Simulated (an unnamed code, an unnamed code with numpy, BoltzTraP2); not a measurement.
# Rb2Te: deformation potentials from strained cells

What does a small strain do to the gap and valleys of Rb2Te? The cell was relaxed beforehand at this level; its volume lies 10.1 % under that of the starting entry.

Main program and level: unnamed code; DFT LDA, scalar-relativistic, plane waves, PAW.

## (1) The starting structure

Symmetry: Fm-3m, No. 225, cubic system. Conventional cell: a = 8.269 Å, b = 8.269 Å, c = 8.269 Å, α = 90.00°, β = 90.00°, γ = 90.00°. Nearest to Rb lie 4 Te at 3.58 Å. Nearest to Te lie 8 Rb at 3.58 Å. Farther neighbours and most contacts between anions are not listed.

## (2) Tighter thresholds

The runs that follow take small differences, which need a base closer to rest than an ordinary relaxation gives.

File input.yaml:

```yaml
crystal:
  lattice:
    - [0.0, 4.1347272995, 4.1347272995]
    - [4.1347272995, 0.0, 4.1347272995]
    - [4.1347272995, 4.1347272995, 0.0]
  atoms:
    - { symbol: Rb, position: [0.25, 0.25, 0.25] }
    - { symbol: Rb, position: [0.75, 0.75, 0.75] }
    - { symbol: Te, position: [0.0, 0.0, 0.0] }
kpoints:
  mp_grid: { grid: [6, 6, 6] }
hamiltonian:
  xc: lda
scf:
  occupations: { method: fixed }
output:
  forces: true
  stress: true
  eigenvalues: true
relax:
  adjacent_minimum: "off"
  f_tol: 0.001
  max_steps: 60
  cell: { stress_tol: 0.01 }
```

Run with:

```bash
$ dft run input.yaml --threads 2 --pin off --max-ram 5120MiB --backend cpu --events-out ev --progress --plain --runs-dir out
```

Numbers of over 12 decimals in the logs are rounded to 6 here.

Output:

```text
Engine: dft, aarch64-unknown-linux-gnu
Pseudopotentials: kind: paw
Pseudopotential: Rb, paw, valence charge 9, recommended cutoff 420 eV (normal), Rb.paw
Pseudopotential: Te, paw, valence charge 16, recommended cutoff 420 eV (normal), Te.paw
Functional definition: SPW92
  exchange = slater_x
  correlation = pw_c
Crystal: 3 atoms, lattice volume = 141.374 Å³
Basis set: ecut = 420 eV, 2733 PW (Γ)
[...]
F+E_penalty+E_count = -13171.76710267 eV   max|allowed force component| = 1.388e-16 eV/Å   (the final SCF, on the basis selected at the relaxed cell)
  cell:  # Å, volume = 141.1064 Å³
    - [0, 4.132113, 4.132113]
    - [4.132113, 0, 4.132113]
    - [4.132113, 4.132113, 0]
  atoms:
    - { symbol: Rb, position: [0.250000, 0.250000, 0.250000] }
    - { symbol: Rb, position: [0.75, 0.75, 0.75] }
    - { symbol: Te, position: [0, 0, 0] }
[key lines of the parts left out:]
SCF converged after 5 iterations
Free energy (F): -13171.767103 eV
Fermi energy:    3.229941 eV
P = ⅓ Tr σ = -0.0001 GPa (-0.001 kbar)
```

Elapsed: 6.1 s, on 2 threads of Arm Neoverse V1, shared host; peak memory 0.38 GiB.

Little changed from the start: no atom moved by 0.005 Å and no cell edge by 0.1 %.

Numbers from this step:

- free energy: -13171.7671 eV
- pressure: -6.05e-5 GPa
- energy per atom: -4390.5890 eV
- volume per atom: 47.04 Å³
- VBM k: 0, -0.5, -0.5
- CBM k: 0, 0, 0
- gap on the ground-state mesh: 1.807 eV
- direct gap on the ground-state mesh: 2.125 eV

## (3) Curvature at the band edges

The curvature is taken from levels at small steps around each extremum, in 13 directions and at two step lengths.

File input.yaml:

```yaml
crystal:
  lattice:
    - [0.0, 4.1321133754, 4.1321133754]
    - [4.1321133754, 0.0, 4.1321133754]
    - [4.1321133754, 4.1321133754, 0.0]
  atoms:
    - { symbol: Rb, position: [0.25, 0.25, 0.25] }
    - { symbol: Rb, position: [0.75, 0.75, 0.75] }
    - { symbol: Te, position: [0.0, 0.0, 0.0] }
kpoints:
  mp_grid: { grid: [6, 6, 6] }
hamiltonian:
  xc: lda
scf:
  occupations: { method: gaussian, width: 0.01 }
  n_extra_bands: 9
output:
  eigenvalues: true
  eigenstates:
    kpoints:
      - [0.0, 0.0, 0.0]
      - [0.0, 0.00526117, 0.00526117]
      - [0.00526117, 0.0, 0.00526117]
      - [0.00526117, 0.00526117, 0.0]
      - [0.003720209, 0.003720209, 0.007440418]
      - [-0.003720209, 0.003720209, 0.0]
      - [0.003720209, 0.007440418, 0.003720209]
      - [-0.003720209, 0.0, 0.003720209]
      [... 151 more points cut here ...]
checkpoint:
  read: start.run
  write: ck
  compress: false
  write_wavefunctions: false
  write_every: 100000
```

Output:

```text
[...]
Crystal: 3 atoms, lattice volume = 141.106 Å³
Basis set: ecut = 420 eV, 2733 PW (Γ)
Bands: 26, of which v1, the nominal top of the filled ones, is band 17 counted from 1 (16 counted from 0)
Symmetry: 48 space group operations
[...]
k-points: 16 of 216
[...]
--- Band table (eV; the first three rows and the last of 16) ---
  k-point 0: bands = [... 13 lower, -5.5185, 2.9114, 2.9114, 2.9114, 5.0368, 7.4449, 7.4449, 9.7225, ... 5 higher]
  k-point 1: bands = [... 13 lower, -5.4253, 2.7334, 2.9564, 2.9564, 5.5937, 7.5073, 7.5073, 9.0397, ... 5 higher]
  k-point 2: bands = [... 13 lower, -5.2661, 2.5643, 3.0493, 3.0493, 6.5316, 7.7040, 7.7040, 8.0565, ... 5 higher]
  k-point 15: bands = [... 13 lower, -5.1408, 2.5101, 2.9744, 3.2227, 6.1509, 7.4431, 8.1974, 8.8243, ... 5 higher]
[key lines of the parts left out:]
SCF converged after 2 iterations
Free energy (F): -13171.767103 eV
Fermi energy:    4.133438 eV
```

Wall time 12 s (2 threads); peak memory 0.51 GiB.

This step gave:

```
gap                             : 1.807 eV
least direct gap at the extrema : 2.125 eV
```

Principal masses from central differences at 0.008 and 0.03 1/Å; none where several bands meet, where no mass tensor could be fitted or where the gap at the point is too small for a parabola. Band extrema:

```tsv
band	point	k1	k2	k3	valleys in the zone	degeneracy	E - E_VBM (eV)	direct gap there (eV)	m1 (m_e)	m2 (m_e)	m3 (m_e)	DOS mass of one valley (m_e)	conductivity mass (m_e)	non-parabolicity (1/eV)
conduction	Γ	0	0	0	1	1	1.807	2.125	0.277	0.277	0.277	0.277	0.277	-
conduction	X	0	-0.5	-0.5	3	1	2.805	2.805	0.623	1.57	1.57	1.16	1.04	-
valence	X	0	-0.5	-0.5	3	2	0	2.805	-	-	-	-	-	-
```

The refined gap is 1.807 eV, within a few meV of the value on the ground-state mesh. Spin–orbit coupling is left out, and with these heavy atoms it can move the edges and change the masses.

## (4) Strained cell: uniform, +0.5 %

Uniform scaling of the cell gives the volume potentials and the stiffness against it.

The cell differs from the one that the last finished run ended in (a 5.844 → 5.873 Å, b 5.844 → 5.873 Å, c 5.844 → 5.873 Å).

File input.yaml:

```yaml
crystal:
  lattice:
    - [0.0, 4.1527739423, 4.1527739423]
    - [4.1527739423, 0.0, 4.1527739423]
    - [4.1527739423, 4.1527739423, 0.0]
  atoms:
    - { symbol: Rb, position: [0.25, 0.25, 0.25] }
    - { symbol: Rb, position: [0.75, 0.75, 0.75] }
    - { symbol: Te, position: [0.0, 0.0, 0.0] }
kpoints:
  mp_grid: { grid: [6, 6, 6] }
hamiltonian:
  xc: lda
scf:
  occupations: { method: gaussian, width: 0.01 }
  n_extra_bands: 7
output:
  forces: true
  stress: true
  eigenvalues: true
  eigenstates:
    kpoints: [[0.0, 0.0, 0.0], [0.0, 0.5, 0.5], [0.5, 0.0, 0.5], [0.5, 0.5, 0.0]]
  write_potential: true
  volumetric_format: npy
```

Output:

```text
[...]
Crystal: 3 atoms, lattice volume = 143.234 Å³
Basis set: ecut = 420 eV, 2741 PW (Γ)
Bands: 24, of which v1, the nominal top of the filled ones, is band 17 counted from 1 (16 counted from 0)
Symmetry: 48 space group operations
[...]
k-points: 16 of 216
[...]
k-point 0: bands = [... 13 lower, -5.6124, 2.8192, 2.8192, 2.8192, 4.9041, 7.3424, 7.3424, 9.5709, ... 3 higher]
  k-point 1: bands = [... 13 lower, -5.5261, 2.6403, 2.8620, 2.8620, 5.4544, 7.4014, 7.4014, 8.9010, ... 3 higher]
  k-point 2: bands = [... 13 lower, -5.3770, 2.4677, 2.9500, 2.9500, 6.3849, 7.5900, 7.5900, 7.9165, ... 3 higher]
  k-point 15: bands = [... 13 lower, -5.2572, 2.4157, 2.8695, 3.1121, 6.0491, 7.3135, 8.0623, 8.6922, ... 3 higher]
[key lines of the parts left out:]
SCF converged after 6 iterations
Free energy (F): -13171.765633 eV
Fermi energy:    4.011786 eV
P = ⅓ Tr σ = -0.2180 GPa (-2.180 kbar)
```

The job ended after 2.5 s (2 threads; peak memory 0.37 GiB; 4.9 s of CPU time).

From the run's Fermi level; bands 1 to 17 are filled. Levels at the listed points:

```tsv
k1	k2	k3	band 15 (eV)	band 16 (eV)	band 17 (eV)	band 18 (eV)	band 19 (eV)	band 20 (eV)
0	0	0	-1.193	-1.193	-1.193	0.8923	3.331	3.331
0	0.5	0.5	-1.809	-0.8924	-0.8924	1.921	2.981	4.34
0.5	0	0.5	-1.809	-0.8924	-0.8924	1.921	2.981	4.34
0.5	0.5	0	-1.809	-0.8924	-0.8924	1.921	2.981	4.34
```

The pressure is -0.22 GPa.

The run ends at a pressure of -0.22 GPa.

## (5) Strained cell: uniform, -0.5 %

The same strain reversed: the difference of the two runs gives the linear term.

The cell differs from the one that the last finished run ended in (a 5.873 → 5.814 Å, b 5.873 → 5.814 Å, c 5.873 → 5.814 Å).

Edit input.yaml of step 4 so:

```diff
@@ -2,5 +2,5 @@
   lattice:
-    - [0.0, 4.1527739423, 4.1527739423]
-    - [4.1527739423, 0.0, 4.1527739423]
-    - [4.1527739423, 4.1527739423, 0.0]
+    - [0.0, 4.1114528085, 4.1114528085]
+    - [4.1114528085, 0.0, 4.1114528085]
+    - [4.1114528085, 4.1114528085, 0.0]
   atoms:
```

Output:

```text
[...]
Crystal: 3 atoms, lattice volume = 139.000 Å³
Basis set: ecut = 420 eV, 2733 PW (Γ)
Bands: 24, of which v1, the nominal top of the filled ones, is band 17 counted from 1 (16 counted from 0)
Symmetry: 48 space group operations
[...]
k-points: 16 of 216
[...]
k-point 0: bands = [... 13 lower, -5.4225, 3.0057, 3.0057, 3.0057, 5.1726, 7.5492, 7.5492, 9.8773, ... 3 higher]
  k-point 1: bands = [... 13 lower, -5.3218, 2.8287, 3.0531, 3.0531, 5.7361, 7.6152, 7.6152, 9.1811, ... 3 higher]
  k-point 2: bands = [... 13 lower, -5.1519, 2.6634, 3.1509, 3.1509, 6.6811, 7.8201, 7.8201, 8.1996, ... 3 higher]
  k-point 15: bands = [... 13 lower, -5.0211, 2.6070, 3.0821, 3.3362, 6.2548, 7.5750, 8.3342, 8.9586, ... 3 higher]
[key lines of the parts left out:]
SCF converged after 6 iterations
Free energy (F): -13171.765585 eV
Fermi energy:    4.258089 eV
P = ⅓ Tr σ = 0.2344 GPa (2.344 kbar)
```

Elapsed: 2.3 s, on 2 threads; peak memory 0.37 GiB; 4.4 s of CPU time.

From the run's Fermi level; bands 1 to 17 are filled. Levels at the listed points:

```tsv
k1	k2	k3	band 15 (eV)	band 16 (eV)	band 17 (eV)	band 18 (eV)	band 19 (eV)	band 20 (eV)
0	0	0	-1.252	-1.252	-1.252	0.9145	3.291	3.291
0	0.5	0.5	-1.875	-0.9146	-0.9146	1.882	2.989	4.324
0.5	0	0.5	-1.875	-0.9146	-0.9146	1.882	2.989	4.324
0.5	0.5	0	-1.875	-0.9146	-0.9146	1.882	2.989	4.324
```

The pressure is 0.23 GPa.

The run ends at a pressure of 0.23 GPa.

## (6) Strained cell: along z, +0.5 %

A stretch along z lowers the symmetry: it can split degenerate edges and shift valleys on the z axis against those on x and y.

The cell differs from the one that the last finished run ended in (a 5.814 → 5.858 Å, b 5.814 → 5.858 Å, c 5.814 → 5.844 Å).

Edit input.yaml of step 5 so:

```diff
@@ -2,5 +2,5 @@
   lattice:
-    - [0.0, 4.1114528085, 4.1114528085]
-    - [4.1114528085, 0.0, 4.1114528085]
-    - [4.1114528085, 4.1114528085, 0.0]
+    - [0.0, 4.1321133754, 4.1527739423]
+    - [4.1321133754, 0.0, 4.1527739423]
+    - [4.1321133754, 4.1321133754, 0.0]
   atoms:
```

Output:

```text
[...]
Crystal: 3 atoms, lattice volume = 141.812 Å³
Basis set: ecut = 420 eV, 2733 PW (Γ)
Bands: 24, of which v1, the nominal top of the filled ones, is band 17 counted from 1 (16 counted from 0)
Symmetry: 16 space group operations
[...]
k-points: 30 of 216
[...]
k-point 0: bands = [... 13 lower, -5.5501, 2.8773, 2.8821, 2.8821, 4.9923, 7.4016, 7.4195, 9.6335, ... 3 higher]
  k-point 1: bands = [... 13 lower, -5.4592, 2.7022, 2.9228, 2.9268, 5.5470, 7.4627, 7.4809, 8.9928, ... 3 higher]
  k-point 2: bands = [... 13 lower, -5.3034, 2.5318, 3.0131, 3.0188, 6.4825, 7.6560, 7.6755, 8.0099, ... 3 higher]
  k-point 29: bands = [... 13 lower, -5.1815, 2.2566, 3.1966, 3.1966, 5.9943, 7.0873, 8.4202, 9.0204, ... 3 higher]
[key lines of the parts left out:]
SCF converged after 6 iterations
Free energy (F): -13171.766847 eV
Fermi energy:    4.094492 eV
P = ⅓ Tr σ = -0.0747 GPa (-0.747 kbar)
```

The job ended after 3.9 s (2 threads; peak memory 0.4 GiB).

From the run's Fermi level; bands 1 to 17 are filled. Levels at the listed points:

```tsv
k1	k2	k3	band 15 (eV)	band 16 (eV)	band 17 (eV)	band 18 (eV)	band 19 (eV)	band 20 (eV)
0	0	0	-1.217	-1.212	-1.212	0.8979	3.307	3.325
0	0.5	0.5	-1.83	-0.9054	-0.9018	1.91	2.977	4.337
0.5	0	0.5	-1.83	-0.9054	-0.9018	1.91	2.977	4.337
0.5	0.5	0	-1.838	-0.8979	-0.8979	1.9	2.993	4.326
```

At this level the gap is 1.80 eV on the k-mesh of the self-consistent run, which can miss the band edges.

## (7) Strained cell: along z, -0.5 %

The opposite sign, so that central differences cancel the even orders.

The cell differs from the one that the last finished run ended in (a 5.858 → 5.829 Å, b 5.858 → 5.829 Å, γ 59.8 → 60.2°).

Edit input.yaml of step 6 so:

```diff
@@ -2,4 +2,4 @@
   lattice:
-    - [0.0, 4.1321133754, 4.1527739423]
-    - [4.1321133754, 0.0, 4.1527739423]
+    - [0.0, 4.1321133754, 4.1114528085]
+    - [4.1321133754, 0.0, 4.1114528085]
     - [4.1321133754, 4.1321133754, 0.0]
```

Output:

```text
[...]
Crystal: 3 atoms, lattice volume = 140.401 Å³
Basis set: ecut = 420 eV, 2733 PW (Γ)
Bands: 24, of which v1, the nominal top of the filled ones, is band 17 counted from 1 (16 counted from 0)
Symmetry: 16 space group operations
[...]
k-points: 30 of 216
[...]
k-point 0: bands = [... 13 lower, -5.4867, 2.9411, 2.9411, 2.9458, 5.0819, 7.4704, 7.4885, 9.7544, ... 3 higher]
  k-point 1: bands = [... 13 lower, -5.3911, 2.7650, 2.9865, 2.9904, 5.6409, 7.5338, 7.5523, 9.0862, ... 3 higher]
  k-point 2: bands = [... 13 lower, -5.2284, 2.5971, 3.0801, 3.0858, 6.5812, 7.7328, 7.7521, 8.1042, ... 3 higher]
  k-point 29: bands = [... 13 lower, -5.1081, 2.3269, 3.2637, 3.2637, 6.0766, 7.1509, 8.5121, 9.1928, ... 3 higher]
[key lines of the parts left out:]
SCF converged after 6 iterations
Free energy (F): -13171.766846 eV
Fermi energy:    4.176536 eV
P = ⅓ Tr σ = 0.0760 GPa (0.760 kbar)
```

It took 3.8 s on 2 threads; peak memory 0.4 GiB; 7.4 s of CPU time.

From the run's Fermi level; bands 1 to 17 are filled. Levels at the listed points:

```tsv
k1	k2	k3	band 15 (eV)	band 16 (eV)	band 17 (eV)	band 18 (eV)	band 19 (eV)	band 20 (eV)
0	0	0	-1.235	-1.235	-1.231	0.9053	3.294	3.312
0	0.5	0.5	-1.857	-0.909	-0.9054	1.89	2.99	4.324
0.5	0	0.5	-1.857	-0.909	-0.9054	1.89	2.99	4.324
0.5	0.5	0	-1.85	-0.9128	-0.9128	1.9	2.974	4.336
```

The run ends at a pressure of 0.08 GPa.

## (8) Strained cell: shear along [111], +0.5 %

A shear along [111] gives the trigonal potential and C44. The ions follow it, since the sublattices can shift against each other.

The cell differs from the one that the last finished run ended in (a 5.829 → 5.873 Å, b 5.829 → 5.873 Å, c 5.844 → 5.873 Å, α 59.9 → 59.3°, β 59.9 → 59.3°, γ 60.2 → 59.3°).

input.yaml, the sections that differ from step 7:

```yaml
crystal:
  lattice:
    - [0.0413211338, 4.1527739423, 4.1527739423]
    - [4.1527739423, 0.0413211338, 4.1527739423]
    - [4.1527739423, 4.1527739423, 0.0413211338]
  atoms:
    - { symbol: Rb, position: [0.25, 0.25, 0.25] }
    - { symbol: Rb, position: [0.75, 0.75, 0.75] }
    - { symbol: Te, position: [0.0, 0.0, 0.0] }
relax:
  adjacent_minimum: "off"
  f_tol: 0.002
  max_steps: 30
# kpoints, hamiltonian, scf, output: as in step 7
```

Output:

```text
[...]
k-point 31: bands = [... 13 lower, -5.1951, 2.5129, 3.1083, 3.1083, 7.0931, 7.2822, 7.8786, 7.8786, ... 3 higher]
--- Relaxed structure (3 steps of the walk, 3 accepted, 0 SCFs on fresh bases) ---
  F+E_penalty+E_count = -13171.76635233 eV   max|allowed force component| = 2.171e-4 eV/Å
  atoms:
    - { symbol: Rb, position: [0.248769, 0.248769, 0.248769] }
    - { symbol: Rb, position: [0.751231, 0.751231, 0.751231] }
    - { symbol: Te, position: [-1.4029344261672747e-19, 0, 0] }
[key lines of the parts left out:]
SCF converged after 5 iterations
Free energy (F): -13171.766352 eV
Fermi energy:    4.137702 eV
P = ⅓ Tr σ = -0.0002 GPa (-0.002 kbar)
```

It took 10 s on 2 threads; peak memory 0.41 GiB.

From the run's Fermi level; bands 1 to 17 are filled. Levels at the listed points:

```tsv
k1	k2	k3	band 15 (eV)	band 16 (eV)	band 17 (eV)	band 18 (eV)	band 19 (eV)	band 20 (eV)
0	0	0	-1.244	-1.216	-1.216	0.8994	3.309	3.309
0	0.5	0.5	-1.845	-0.9148	-0.8995	1.898	2.982	4.329
0.5	0	0.5	-1.845	-0.9148	-0.8995	1.898	2.982	4.329
0.5	0.5	0	-1.845	-0.9148	-0.8995	1.898	2.982	4.329
```

## (9) Strained cell: shear along [111], -0.5 %

The opposite sign, so that central differences cancel the even orders.

The cell differs from the one that the last finished run ended in (a 5.873 → 5.815 Å, b 5.873 → 5.815 Å, c 5.873 → 5.815 Å, α 59.3 → 60.7°, β 59.3 → 60.7°, γ 59.3 → 60.7°).

Edit input.yaml of step 8 so:

```diff
@@ -2,5 +2,5 @@
   lattice:
-    - [0.0413211338, 4.1527739423, 4.1527739423]
-    - [4.1527739423, 0.0413211338, 4.1527739423]
-    - [4.1527739423, 4.1527739423, 0.0413211338]
+    - [-0.0413211338, 4.1114528085, 4.1114528085]
+    - [4.1114528085, -0.0413211338, 4.1114528085]
+    - [4.1114528085, 4.1114528085, -0.0413211338]
   atoms:
```

Output:

```text
[...]
Crystal: 3 atoms, lattice volume = 141.096 Å³
Basis set: ecut = 420 eV, 2733 PW (Γ)
Bands: 24, of which v1, the nominal top of the filled ones, is band 17 counted from 1 (16 counted from 0)
Symmetry: 12 space group operations
[...]
k-points: 32 of 216
[...]
k-point 31: bands = [... 13 lower, -5.1963, 2.5561, 3.0880, 3.0880, 7.0970, 7.2532, 7.8514, 7.8514, ... 3 higher]
--- Relaxed structure (3 steps of the walk, 3 accepted, 0 SCFs on fresh bases) ---
  F+E_penalty+E_count = -13171.76636052 eV   max|allowed force component| = 7.164e-4 eV/Å
  atoms:
    - { symbol: Rb, position: [0.251271, 0.251271, 0.251271] }
    - { symbol: Rb, position: [0.748729, 0.748729, 0.748729] }
    - { symbol: Te, position: [0.0, 0, 0] }
[key lines of the parts left out:]
SCF converged after 5 iterations
Free energy (F): -13171.766361 eV
Fermi energy:    4.137743 eV
P = ⅓ Tr σ = -0.0001 GPa (-0.001 kbar)
```

It took 10 s on 2 threads; peak memory 0.41 GiB; 19 s of CPU time.

From the run's Fermi level; bands 1 to 17 are filled. Levels at the listed points:

```tsv
k1	k2	k3	band 15 (eV)	band 16 (eV)	band 17 (eV)	band 18 (eV)	band 19 (eV)	band 20 (eV)
0	0	0	-1.234	-1.234	-1.207	0.8994	3.309	3.309
0	0.5	0.5	-1.845	-0.9149	-0.8994	1.898	2.982	4.329
0.5	0	0.5	-1.845	-0.9149	-0.8994	1.898	2.982	4.329
0.5	0.5	0	-1.845	-0.9149	-0.8994	1.898	2.982	4.329
```

The relaxation ends 0.2 meV an atom lower, with a largest force component of 7.2e-4 eV/Å.

## (10) Deformation potentials

Levels of different cells share no zero. Differences between bands need none; single edges are taken against the potential at the nuclei and a deep semicore band.

This step: DFT LDA, scalar-relativistic, plane waves, PAW (unnamed code with numpy post-processing).

This step gave:

```yaml
bulk_modulus: 15.1 GPa
conduction_volume_potential: -1.497 eV, from the deepest semicore band
valence_volume_potential: -0.016 eV, from the deepest semicore band
c11: 23.3 GPa
c12: 10.9 GPa
c44: 5.7 GPa
volume_deformation_potential_of_the_gap: -1.481 eV, dE_gap/dlnV
pressure_coefficient_of_the_gap: 98.2 meV/GPa
```

Central differences at +-0.005; hydro per unit volume strain; trig: xy = yz = xz; mean over a degenerate set; potential at the nuclei: smooth potential under a Gaussian of 0.2 Å, mean over atoms; neither reference gives absolute potentials. Deformation, by row:

```tsv
strain	band	point	kx (Å⁻¹)	ky (Å⁻¹)	kz (Å⁻¹)	dE/d(strain), from the electrostatic potential at the nuclei (eV)	the same from the deepest semicore band (eV)	lowest branch less the mean (eV)	highest branch less the mean (eV)
hydro	conduction	Γ	0	0	0	-0.474	-1.497	-	-
hydro	valence	X	-0.76	0	0	1.007	-0.016	0	0
zz	conduction	Γ	0	0	0	-0.485	-1.508	-	-
zz	valence	X	-0.76	0	0	0.616	-0.407	-0.358	0.358
zz	valence	X	0	0	-0.76	1.757	0.734	0	0
trig	conduction	Γ	0	0	0	-0.001	0.016	-	-
trig	valence	X	-0.76	0	0	0.001	0.018	-1.54	1.54
```

One per cent more volume, by uniform scaling, moves the gap of 1.81 eV by -15 meV.

## (11) Summary of results

```json
{"bulk modulus": "15.1 GPa", "conduction volume potential": "-1.497 eV, from the deepest semicore band", "valence volume potential": "-0.016 eV, from the deepest semicore band", "C11": "23.3 GPa", "C12": "10.9 GPa", "C44": "5.7 GPa", "volume deformation potential of the gap": "-1.481 eV, dE_gap/dlnV", "pressure coefficient of the gap": "98.2 meV/GPa"}
```

**Reading.** The gap changes by -1.48 eV per unit of uniform volume strain, and by 98 meV per GPa of hydrostatic pressure. Uniform shrinking of the cell opens the gap. Differences between bands need no reference. Shifts of a single edge depend on the reference, and neither one used here is absolute. Spin–orbit coupling is left out, which can shift and split bands of the heavier elements.

[Launcher and loader lines and one remark on files are left out of these logs.]

[Logs are printed without paths, hosts, clocks, repeated set-up lines and the standing remarks that a program may print on its own settings, such as how far it seeks lower states.]

[Hosts, paths, dates, database ids (printed as entryN), source tags and the programs' standing remarks are cut or masked in the printed files.]
